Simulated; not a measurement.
# GaP (F-43m): phonons and vibrational spectra

Aim: the vibrations of GaP (F-43m), their spectra, and whether the structure is stable.

Calculated with an electronic-structure code; DFT PBE, scalar-relativistic, plane waves, PAW; PAW set soft_1.

## (1) The starting structure

The structure is cubic, space group F-43m (No. 216). Conventional cell: a = 5.451 Å, b = 5.451 Å, c = 5.451 Å, α = 90.00°, β = 90.00°, γ = 90.00°. Ga has 4 P at 2.36 Å nearest. Nearest to P lie 4 Ga at 2.36 Å. Farther neighbours are not listed.

## (2) Bringing the structure to rest

The cell and atoms are relaxed, since residual forces and stress would shift the frequencies.

File input.yaml:

```yaml
crystal:
  lattice:
    - [0.0, 2.72525, 2.72525]
    - [2.72525, 0.0, 2.72525]
    - [2.72525, 2.72525, 0.0]
  atoms:
    - { symbol: Ga, position: [0.0, 0.0, 0.0] }
    - { symbol: P, position: [0.25, 0.25, 0.25] }
kpoints:
  mp_grid: { grid: [8, 8, 8] }
hamiltonian:
  xc: pbe
  pseudopotentials: { kind: paw, paw: { folder: soft_1 } }
scf:
  occupations: { method: gaussian, width: 0.02 }
output:
  forces: true
  stress: true
  eigenvalues: true
  write_density: true
  write_potential: true
  elf: true
  volumetric_format: npy
relax:
  adjacent_minimum: "off"
  f_tol: 0.005
  max_steps: 80
  cell: { stress_tol: 0.05 }
```

Launch:

```
dft run input.yaml --threads 4 --pin off --max-ram 10240MiB --backend cpu --events-out ev --progress --plain --runs-dir out
```

Numbers of over 12 decimals in the logs are rounded to 6 here.

What it wrote:

```text
Engine: dft, x86_64-unknown-linux-gnu
Pseudopotentials: kind: paw
Pseudopotential: Ga, paw, valence charge 13, recommended cutoff 420 eV (normal), soft_1/Ga.paw
Pseudopotential: P, paw, valence charge 5, recommended cutoff 420 eV (normal), soft_1/P.paw
Functional definition: PBE
  parameter kappa = 0.804
  parameter beta = 0.066725
  exchange = pbe_x(kappa = kappa, mu = beta*pi^2/3)
  correlation = pbe_c(beta = beta)
Crystal: 2 atoms, lattice volume = 40.481 Å³
Basis set: ecut = 420 eV, 749 PW (Γ), exchange–correlation on 54×54×54 points (8 copies of the dense FFT grid, shifted against one another)
Bands: 13, of which v1, the nominal top of the filled ones, is band 9 counted from 1 (8 counted from 0)
Symmetry: 24 space group operations
Space group: F-43m (ITA 216), of the structure as read, at distance tolerance 3.4e-5 Å
k-points: 29 of 512 (time reversal used)
Non-local potential: Ga, projectors of the file, l = 0: 2, l = 1: 2, l = 2: 3, l = 3: 1
Non-local potential: P, projectors of the file, l = 0: 2, l = 1: 2, l = 2: 1
PAW form: soft (Blöchl's): semilocal exchange-correlation on the pseudo side does not see the compensation charge
PAW one-centre angular grid: Ga, 590 points (default); XC on 64 Gauss nodes
PAW one-centre angular grid: P, 110 points (default); XC on 64 Gauss nodes
Initial density: superposition of atomic densities (chi_scale 0.1, normalization cell, long waves kept (reshape's long-wave potential 0.00 eV rms))
Initial wavefunctions: pseudopotential atomic-orbital guess
Functional: x = pbe(κ = 0.804, μ = 0.219515), c = pbe(β = 0.066725)
SCF iter   1: F=—  HF=-4539.700784 eV  |F-HF|=—  |Δ(HF+E_count)|=         —  Δρ=4.64e-2  dr2=7.02e-1  ethr=3.10e-3  ⟨swp⟩=6.4  Hψ=2612  notcnv=0
preconditioner: auto → none  [insulator: Δε(μ)=1.933 eV  Ē_g=15.339 eV  σ=0.020 eV  W_gap=1.00  n_scr=14 (ndim 8)  ℏωp=24.8 eV  f_vac=0.000  D(μ)=0.00/eV (n_scr^D=0)  ε∞_Penn≈3.6]
SCF iter   2: F=—  HF=-4539.559744 eV  |F-HF|=—  |Δ(HF+E_count)|=   1.41e-1  Δρ=2.17e-2  dr2=1.02e-1  ethr=3.10e-3  ⟨swp⟩=2.2  Hψ=763  notcnv=0
SCF iter   3: F=—  HF=-4539.556437 eV  |F-HF|=—  |Δ(HF+E_count)|=   3.31e-3  Δρ=5.66e-3  dr2=1.24e-2  ethr=5.69e-4  ⟨swp⟩=3.0  Hψ=755  notcnv=0
SCF iter   4: F=—  HF=-4539.553279 eV  |F-HF|=—  |Δ(HF+E_count)|=   3.16e-3  Δρ=2.21e-3  dr2=8.03e-4  ethr=6.87e-5  ⟨swp⟩=2.8  Hψ=784  notcnv=0
SCF iter   5: F=—  HF=-4539.552871 eV  |F-HF|=—  |Δ(HF+E_count)|=   4.07e-4  Δρ=4.58e-4  dr2=3.43e-5  ethr=4.46e-6  ⟨swp⟩=2.0  Hψ=748  notcnv=0
SCF iter   6: F=—  HF=-4539.552887 eV  |F-HF|=—  |Δ(HF+E_count)|=   1.54e-5  Δρ=4.05e-5  dr2=2.98e-7  ethr=1.91e-7  ⟨swp⟩=2.7  Hψ=604  notcnv=0
SCF iter   7: F=-4539.552887 eV  HF=-4539.552887 eV  |F-HF|=1.68e-8  |Δ(HF+E_count)|=   8.64e-8  Δρ=5.36e-6  dr2=8.93e-9  ethr=5.56e-10  ⟨swp⟩=11.0  Hψ=3007  notcnv=0
SCF 1 converged in 7 iterations: F = -4539.552887 eV  dr2 = 8.93e-9
  greatest PAW one-centre occupation: 0.994 electrons in one spin orbital (limit 2), on the Ga atom at site 0 (counted from 0), in its partial waves of l = 2
relax step   1: F+E_penalty+E_count = -4539.55288699 eV  Δ(F+E_penalty+E_count) = +0.000e0 eV  max|allowed force component| = 1.191e-16 eV/Å  Δτ_max = 0.0000 Å  P = +2.528 GPa  Ω = 40.481 Å³  (7 SCF iters, dr2 threshold 1.00e-7 eV, accepted)
Crystal: 2 atoms, lattice volume = 41.340 Å³
Basis set: ecut = 420 eV, 869 PW (Γ), exchange–correlation on 54×54×54 points (8 copies of the dense FFT grid, shifted against one another)
Initial density: handed on by an earlier stage of this run
Initial wavefunctions: those handed on with the density
iter 1 solved again at ethr=3.11e-6 eV; its pass at ethr=3.10e-3 eV (dr2=5.59e-4 eV) is discarded
SCF iter   1: F=—  HF=-4539.561559 eV  |F-HF|=—  |Δ(HF+E_count)|=         —  Δρ=1.05e-3  dr2=6.25e-4  ethr=3.11e-6  ⟨swp⟩=2.0  Hψ=2832  notcnv=0
preconditioner: auto → none  [insulator: Δε(μ)=1.604 eV  Ē_g=15.413 eV  σ=0.020 eV  W_gap=1.00  n_scr=14 (ndim 8)  ℏωp=24.5 eV  f_vac=0.013  D(μ)=0.00/eV (n_scr^D=0)  ε∞_Penn≈3.5]
SCF iter   2: F=—  HF=-4539.561457 eV  |F-HF|=—  |Δ(HF+E_count)|=   1.01e-4  Δρ=4.11e-4  dr2=7.23e-5  ethr=3.11e-6  ⟨swp⟩=2.0  Hψ=476  notcnv=0
SCF iter   3: F=—  HF=-4539.561467 eV  |F-HF|=—  |Δ(HF+E_count)|=   9.50e-6  Δρ=1.28e-4  dr2=6.96e-6  ethr=4.02e-7  ⟨swp⟩=2.6  Hψ=568  notcnv=0
SCF iter   4: F=—  HF=-4539.561469 eV  |F-HF|=—  |Δ(HF+E_count)|=   2.41e-6  Δρ=4.34e-5  dr2=5.23e-7  ethr=3.87e-8  ⟨swp⟩=2.0  Hψ=638  notcnv=0
SCF iter   5: F=-4539.561469 eV  HF=-4539.561469 eV  |F-HF|=8.35e-8  |Δ(HF+E_count)|=   6.78e-8  Δρ=1.50e-5  dr2=6.29e-8  ethr=1.11e-9  ⟨swp⟩=11.5  Hψ=3250  notcnv=0
SCF 2 converged in 5 iterations: F = -4539.561469 eV  dr2 = 6.29e-8
  Residual-converged pass: ⟨swp⟩=1.0  Hψ=494  notcnv=0  max |occ|·‖R‖ = 7.0e-9 eV (tolerance 1.0e-8 eV)  dr2=6.29e-8  dr2_onsite=8.08e-9  max |Δocc| = 0.0e0
relax step   2: F+E_penalty+E_count = -4539.56146938 eV  Δ(F+E_penalty+E_count) = -8.582e-3 eV  max|allowed force component| = 3.585e-17 eV/Å  Δτ_max = 0.0000 Å  P = +0.760 GPa  Ω = 41.340 Å³  energy of the carried Pulay correction = -1.458e-4 eV  (5 SCF iters, dr2 threshold 2.00e-7 eV, accepted)
Crystal: 2 atoms, lattice volume = 41.721 Å³
iter 1 solved again at ethr=5.87e-7 eV; its pass at ethr=3.10e-3 eV (dr2=1.06e-4 eV) is discarded
SCF iter   1: F=—  HF=-4539.562367 eV  |F-HF|=—  |Δ(HF+E_count)|=         —  Δρ=4.53e-4  dr2=1.17e-4  ethr=5.87e-7  ⟨swp⟩=2.7  Hψ=2758  notcnv=0
preconditioner: auto → none  [insulator: Δε(μ)=1.581 eV  Ē_g=15.376 eV  σ=0.020 eV  W_gap=1.00  n_scr=14 (ndim 8)  ℏωp=24.4 eV  f_vac=0.011  D(μ)=0.00/eV (n_scr^D=0)  ε∞_Penn≈3.5]
SCF iter   2: F=—  HF=-4539.562345 eV  |F-HF|=—  |Δ(HF+E_count)|=   2.20e-5  Δρ=1.80e-4  dr2=1.39e-5  ethr=5.87e-7  ⟨swp⟩=2.0  Hψ=476  notcnv=0
SCF iter   3: F=—  HF=-4539.562348 eV  |F-HF|=—  |Δ(HF+E_count)|=   3.20e-6  Δρ=5.51e-5  dr2=1.33e-6  ethr=7.73e-8  ⟨swp⟩=2.4  Hψ=532  notcnv=0
SCF iter   4: F=-4539.562348 eV  HF=-4539.562349 eV  |F-HF|=9.69e-8  |Δ(HF+E_count)|=   6.20e-7  Δρ=1.75e-5  dr2=8.69e-8  ethr=1.11e-9  ⟨swp⟩=12.1  Hψ=3321  notcnv=0
SCF 3 converged in 4 iterations: F = -4539.562348 eV  dr2 = 8.69e-8
  Residual-converged pass: ⟨swp⟩=1.0  Hψ=494  notcnv=0  max |occ|·‖R‖ = 7.1e-9 eV (tolerance 1.0e-8 eV)  dr2=8.69e-8  dr2_onsite=1.39e-7  max |Δocc| = 0.0e0
relax step   3: F+E_penalty+E_count = -4539.56234841 eV  Δ(F+E_penalty+E_count) = -8.790e-4 eV  max|allowed force component| = 1.793e-17 eV/Å  Δτ_max = 0.0000 Å  P = +0.039 GPa  Ω = 41.721 Å³  energy of the carried Pulay correction = -2.094e-4 eV  (4 SCF iters, dr2 threshold 2.00e-7 eV, accepted)
Initial wavefunctions: pseudopotential atomic-orbital guess (no wavefunctions were taken with the density)
iter 1 solved again at ethr=1.19e-6 eV; its pass at ethr=3.10e-3 eV (dr2=2.15e-4 eV) is discarded
SCF iter   1: F=—  HF=-4539.561804 eV  |F-HF|=—  |Δ(HF+E_count)|=         —  Δρ=2.83e-4  dr2=8.00e-7  ethr=1.19e-6  ⟨swp⟩=2.9  Hψ=3594  notcnv=0
eigensolver tolerance schedule: the retry pair's looser diagonalisation over-reported the residual by 267.25 of it (diagonalisation noise at 0.11 of the residual, at the tolerance the schedule requests for it); recorded, not acted on — ethr = c·dr2/N_el stays at c = 1.0e-1
preconditioner: auto → none  [insulator: Δε(μ)=1.582 eV  Ē_g=15.378 eV  σ=0.020 eV  W_gap=1.00  n_scr=14 (ndim 8)  ℏωp=24.4 eV  f_vac=0.011  D(μ)=0.00/eV (n_scr^D=0)  ε∞_Penn≈3.5]
SCF iter   2: F=—  HF=-4539.562372 eV  |F-HF|=—  |Δ(HF+E_count)|=   5.68e-4  Δρ=1.46e-4  dr2=4.57e-7  ethr=4.44e-9  ⟨swp⟩=2.4  Hψ=654  notcnv=0
SCF iter   3: F=—  HF=-4539.562530 eV  |F-HF|=—  |Δ(HF+E_count)|=   1.58e-4  Δρ=5.30e-5  dr2=5.48e-8  ethr=2.54e-9  ⟨swp⟩=2.1  Hψ=617  notcnv=0
SCF iter   4: F=—  HF=-4539.562554 eV  |F-HF|=—  |Δ(HF+E_count)|=   2.46e-5  Δρ=3.33e-6  dr2=1.18e-9  ethr=3.05e-10  ⟨swp⟩=2.0  Hψ=638  notcnv=0
SCF iter   5: F=—  HF=-4539.562554 eV  |F-HF|=—  |Δ(HF+E_count)|=   7.23e-8  Δρ=4.33e-7  dr2=6.19e-11  ethr=6.54e-12  ⟨swp⟩=2.0  Hψ=637  notcnv=0
SCF iter   6: F=-4539.562554 eV  HF=-4539.562554 eV  |F-HF|=1.02e-10  |Δ(HF+E_count)|=  1.49e-10  Δρ=1.62e-7  dr2=8.36e-12  ethr=1.00e-12  ⟨swp⟩=7.2  Hψ=1859  notcnv=0
SCF 4 converged in 6 iterations: F = -4539.562554 eV  dr2 = 8.36e-12
relax step   4: F+E_penalty+E_count = -4539.56255431 eV  Δ(F+E_penalty+E_count) = -2.059e-4 eV  max|allowed force component| = 3.527e-17 eV/Å  Δτ_max = 0.0000 Å  P = +0.039 GPa  Ω = 41.721 Å³  stress off target by 3.93e-2 GPa  SCF on the basis re-selected at this cell (its energy is not comparable with the rows above)  (6 SCF iters)
basis re-selected at this cell: Δ(F+E_penalty+E_count) = -2.059e-4 eV, ΔP = +0.000 GPa vs the last step (what re-selecting the basis moved, of the pressure what is left beyond the Pulay correction that the steps carried, after the strain that the cell walked since its last selection, with what the two solves' SCF thresholds leave and, on support functions, any second-order correction that the steps lacked; it is no m [...]
SCF converged after 6 iterations
Free energy (F): -4539.562554 eV
Harris-Foulkes:  -4539.562554 eV  (|F-HF|=1.02e-10)
Internal energy: -4539.562554 eV  (E = F + TS)
E sigma→0 (E₀):  -4539.562554 eV
Fermi energy:    7.489109 eV
--- Per-component energies (eV) ---
  E_band       = -63.934521
  E_kinetic    = 179.906203
  E_local      = -1695.860172  (includes V_loc(G=0)·N_el)
  E_nonlocal   = -60.228230
  E_hartree    = 1022.272567
  E_xc         = -135.916168
  E_vxc        = -116.597840  (∫ρ·V_xc dr)
  E_paw        = -2550.224698  (= ΣΔE_a)
  E_vpaw       = -415.699399  (= ΣTr[D̂ρ^β])
  E_aug_tail   = -0.000248  (compensation charges beyond the density's cutoff)
  E_ewald      = -1299.511810
  E_smearing   = -0.000000  (= −TS)
  E_closure    = 0.000000  (closes the sum)
  Σ components = -4539.562554   (vs F -4539.562554, Δ=0.00e0)
--- Forces (eV/Å), atoms counted from 1 ---
  atom   1  Ga     0.00000000     0.00000000     0.00000000
  atom   2  P     -0.00000000     0.00000000     0.00000000
  max |Σ_I F_I| component: 1.04e-16 eV/Å
--- Stress (GPa, compression-positive) ---
        0.039302       0.000000      -0.000000
        0.000000       0.039302       0.000000
        0.000000       0.000000       0.039302
  P = ⅓ Tr σ = 0.0393 GPa (0.393 kbar)
--- Band table (eV; the first three rows and the last of 29) ---
  k-point 0: bands = [... 5 lower, -5.5706, 6.6981, 6.6981, 6.6981, 8.2799, 10.5906, 10.5906, 10.5906]
  k-point 1: bands = [... 5 lower, -5.3760, 5.0737, 6.4793, 6.4793, 8.9831, 10.9267, 10.9267, 11.1017]
  k-point 2: bands = [... 5 lower, -4.8252, 2.8889, 6.0637, 6.0637, 8.7509, 11.4228, 11.4228, 12.8929]
  k-point 28: bands = [... 5 lower, -2.6606, 0.2806, 3.2642, 3.4218, 11.3924, 11.4301, 12.7121, 12.8497]
--- Relaxed structure (3 steps of the walk, 3 accepted, 1 SCFs on fresh bases) ---
  F+E_penalty+E_count = -4539.56255431 eV   max|allowed force component| = 3.527e-17 eV/Å   (the final SCF, on the basis selected at the relaxed cell)
  cell:  # Å, volume = 41.7206 Å³
    - [0, 2.752792, 2.752792]
    - [2.752792, 0, 2.752792]
    - [2.752792, 2.752792, 0]
  atoms:
    - { symbol: Ga, position: [0, 0, 0] }
    - { symbol: P, position: [0.25, 0.25, 0.25] }
```

It took 2.6 s on 4 threads of Intel Xeon Platinum 8488C (Sapphire Rapids), shared host; peak memory 0.39 GiB.

The steps of the relaxation:

| step | energy less that of the first step (eV) | largest force component (eV/Å) | pressure (GPa) | volume (Å³) |
| --- | --- | --- | --- | --- |
| 1 | 0.0000 | 0.0000 | 2.53 | 40.48 |
| 2 | -0.0086 | 0.0000 | 0.76 | 41.34 |
| 3 | -0.0095 | 0.0000 | 0.04 | 41.72 |
| 4* | -0.0097 | 0.0000 | 0.04 | 41.72 |

Relaxation steps marked * repeat the geometry before them on a plane-wave basis chosen anew for their cell, so energy and pressure can jump there.

Forces are held to the 24 operations that the run works with; a distortion that breaks them can't arise in this run.

| conventional cell, symmetrised | before | after | change |
| --- | --- | --- | --- |
| a (Å) | 5.451 | 5.506 | +1.0 % |
| b (Å) | 5.451 | 5.506 | +1.0 % |
| c (Å) | 5.451 | 5.506 | +1.0 % |
| volume (Å³/atom) | 20.24 | 20.86 | +3.1 % |

The relaxed structure:

```cif
data_structure
_symmetry_space_group_name_H-M 'P 1'
_symmetry_Int_Tables_number 1
_cell_length_a 3.8930
_cell_length_b 3.8930
_cell_length_c 3.8930
_cell_angle_alpha 60.000
_cell_angle_beta 60.000
_cell_angle_gamma 60.000
_cell_volume 41.72
loop_
_atom_site_label
_atom_site_type_symbol
_atom_site_fract_x
_atom_site_fract_y
_atom_site_fract_z
_atom_site_occupancy
Ga1 Ga 0.00000 0.00000 0.00000 1
P2 P 0.25000 0.25000 0.25000 1
```

Numbers from this step:

```
pressure           : 0.03930 GPa
gap on the k-mesh  : 1.582 eV
volume per atom    : 20.86 Å³
direct gap on mesh : 1.582 eV
```

Valence density in the ac plane of a cell with a along [110], b along [-110] and c along [001] of the cube at fractional y = 0.000, with atoms of Ga and P within 0.2 Å of it. It is the smooth field of the valence electrons, not physical close to the nuclei.

Values in e/Å³, 8 rows by 16 columns, each cell a mean:
```
10  1  0  0  0  0  1  6 10  1  0  0  0  0  1  6
 0  0  1  1  0  1  0  0  0  0  1  1  0  1  0  0
 0  0  0  1  0  1  0  0  0  0  0  1  0  1  0  0
 0  0  0  0  0  0  0  0  0  0  0  0  0  0  0  0
 0  0  0  0  0  0  0  0  0  0  0  0  0  0  0  0
 0  0  0  0  0  0  0  0  0  0  0  0  0  0  0  0
 0  0  0  0  0  0  0  0  0  0  0  0  0  0  0  0
18  2  0  0  0  0  1 10 18  2  0  0  0  0  1 10
```
Columns run along a (7.8 Å), rows up along c (5.5 Å), edges of the conventional cell, whose origin can differ from the input's. Atoms in or near the plane, at fractional coordinates: Ga at (0.50, 0.00), Ga at (0.00, 0.00), P at (0.75, 0.75), P at (0.25, 0.75).

Electrostatic potential energy in the ac plane of a cell with a along [110], b along [-110] and c along [001] of the cube at fractional y = 0.000, with atoms of Ga and P within 0.2 Å of it. With pseudopotentials it is smooth inside the atoms' cores, unlike the true potential.

Values in eV, 8 rows by 16 columns, each cell a mean:
```
 20   2   2  -2  -4   2  -1  15  20   2   2  -2  -4   2  -1  15
  3   4  -9 -37 -39 -21   3   3   3   4  -9 -37 -39 -21   3   3
 10   8  -5 -31 -35 -15   6  10  10   8  -5 -31 -35 -15   6  10
 11  10   8   4   3   7  10  11  11  10   8   4   3   7  10  11
 11  11  10  10  10  10  11  11  11  11  10  10  10  10  11  11
  9  10  10  10  10  10  10  10   9  10  10  10  10  10  10  10
  1   3   8  10  10   9   5   1   1   3   8  10  10   9   5   1
 26   5   4   9   9   7   0  22  26   5   4   9   9   7   0  22
```
Columns run along a (7.8 Å; values clipped at the 3rd and 97th percentile), rows up along c (5.5 Å), edges of the conventional cell, whose origin can differ from the input's. Atoms in or near the plane, at fractional coordinates: Ga at (0.50, 0.00), Ga at (0.00, 0.00), P at (0.75, 0.75), P at (0.25, 0.75).

ELF in the ac plane of a cell with a along [110], b along [-110] and c along [001] of the cube at fractional y = 0.000, with atoms of Ga and P within 0.2 Å of it. It is the smooth field of the valence electrons, not physical close to the nuclei.

Ten even steps from '_' (0.01) to '@' (0.88), each cell a mean:
```
__..--**%%%%%%##==::____..--**%%%%%%##==::__
..::++@@@@%%%%@@##--::..::++@@@@%%%%@@##--::
::==%%@@##::==@@@@**--::==%%@@##::==@@@@**--
::++%%%%--__..##@@##--::++%%%%--__..##@@##--
..--**##==::--**##++::..--**##==::--**##++::
__..==##%%######**--____..==##%%######**--__
____::++##%%##**--..______::++##%%##**--..__
______::==++==--..__________::==++==--..____
________......________________......________
____________________________________________
....______________........______________....
::::..__________..::::::::..__________..::::
::::::..______..::::::::::::..______..::::::
__..::::......::::::..__..::::......::::::..
..__::--========--..__..__::--========--..__
```
Columns run along a (7.8 Å), rows up along c (5.5 Å), edges of the conventional cell, whose origin can differ from the input's. Atoms in or near the plane, at fractional coordinates: Ga at (0.50, 0.00), Ga at (0.00, 0.00), P at (0.75, 0.75), P at (0.25, 0.75).

In this step the volume went from 20.24 to 20.86 Å³/atom.

## (3) Relaxing to small forces for the phonons, k-mesh 8×8×8

Phonons need a cell at rest on their own settings, so the relaxation is repeated with tight tolerances on forces and stress, using the mesh and the filling of the phonon run that follows.

input.yaml, the sections that differ from step 2:

```yaml
crystal:
  lattice:
    - [0.0, 2.7527919381, 2.7527919381]
    - [2.7527919381, 0.0, 2.7527919381]
    - [2.7527919381, 2.7527919381, 0.0]
  atoms:
    - { symbol: Ga, position: [0.0, 0.0, 0.0] }
    - { symbol: P, position: [0.25, 0.25, 0.25] }
scf:
  occupations: { method: fixed }
output:
  forces: true
  stress: true
  eigenvalues: true
relax:
  adjacent_minimum: "off"
  f_tol: 0.001
  max_steps: 60
  cell: { stress_tol: 0.01 }
# kpoints, hamiltonian: as in step 2
```

What it wrote:

```text
[...]
Crystal: 2 atoms, lattice volume = 41.721 Å³
Basis set: ecut = 420 eV, 869 PW (Γ), exchange–correlation on 54×54×54 points (8 copies of the dense FFT grid, shifted against one another)
Bands: 13, of which v1, the nominal top of the filled ones, is band 9 counted from 1 (8 counted from 0)
Symmetry: 24 space group operations
[...]
k-points: 29 of 512 (time reversal used)
[...]
k-point 28: bands = [... 5 lower, -2.6656, 0.2765, 3.2603, 3.4179, 11.3860, 11.4216, 12.7043, 12.8435]
--- Relaxed structure (3 steps of the walk, 3 accepted, 1 SCFs on fresh bases) ---
[...]
cell:  # Å, volume = 41.7418 Å³
    - [0, 2.753260, 2.753260]
    - [2.753260, 0, 2.753260]
    - [2.753260, 2.753260, 0]
  atoms:
    - { symbol: Ga, position: [0, 0, 0] }
    - { symbol: P, position: [0.25, 0.25, 0.25] }
[key lines of the parts left out:]
SCF converged after 7 iterations
Free energy (F): -4539.562553 eV
Fermi energy:    6.691832 eV
P = ⅓ Tr σ = 0.0002 GPa (0.002 kbar)
```

Elapsed: 2.2 s, on 4 threads; peak memory 0.38 GiB; 7.7 s of CPU time.

Little changed from the start: no atom moved by 0.005 Å and no cell edge by 0.1 %.

This step gave:

```
pressure           : 1.80e-4 GPa
gap on the k-mesh  : 1.578 eV
volume per atom    : 20.87 Å³
direct gap on mesh : 1.578 eV
```

The forces vanish by symmetry and the pressure is 0.000 GPa, within the tolerances set. The cell now holds 20.87 Å³/atom.

(Continued in part 2 of 4.)

[Logs are printed without paths, hosts, clocks, repeated set-up lines and the standing remarks that a program may print on its own settings, such as how far it seeks lower states.]

[Hosts, paths, dates, database ids (printed as entryN), source tags and the programs' standing remarks are cut or masked in the printed files.]
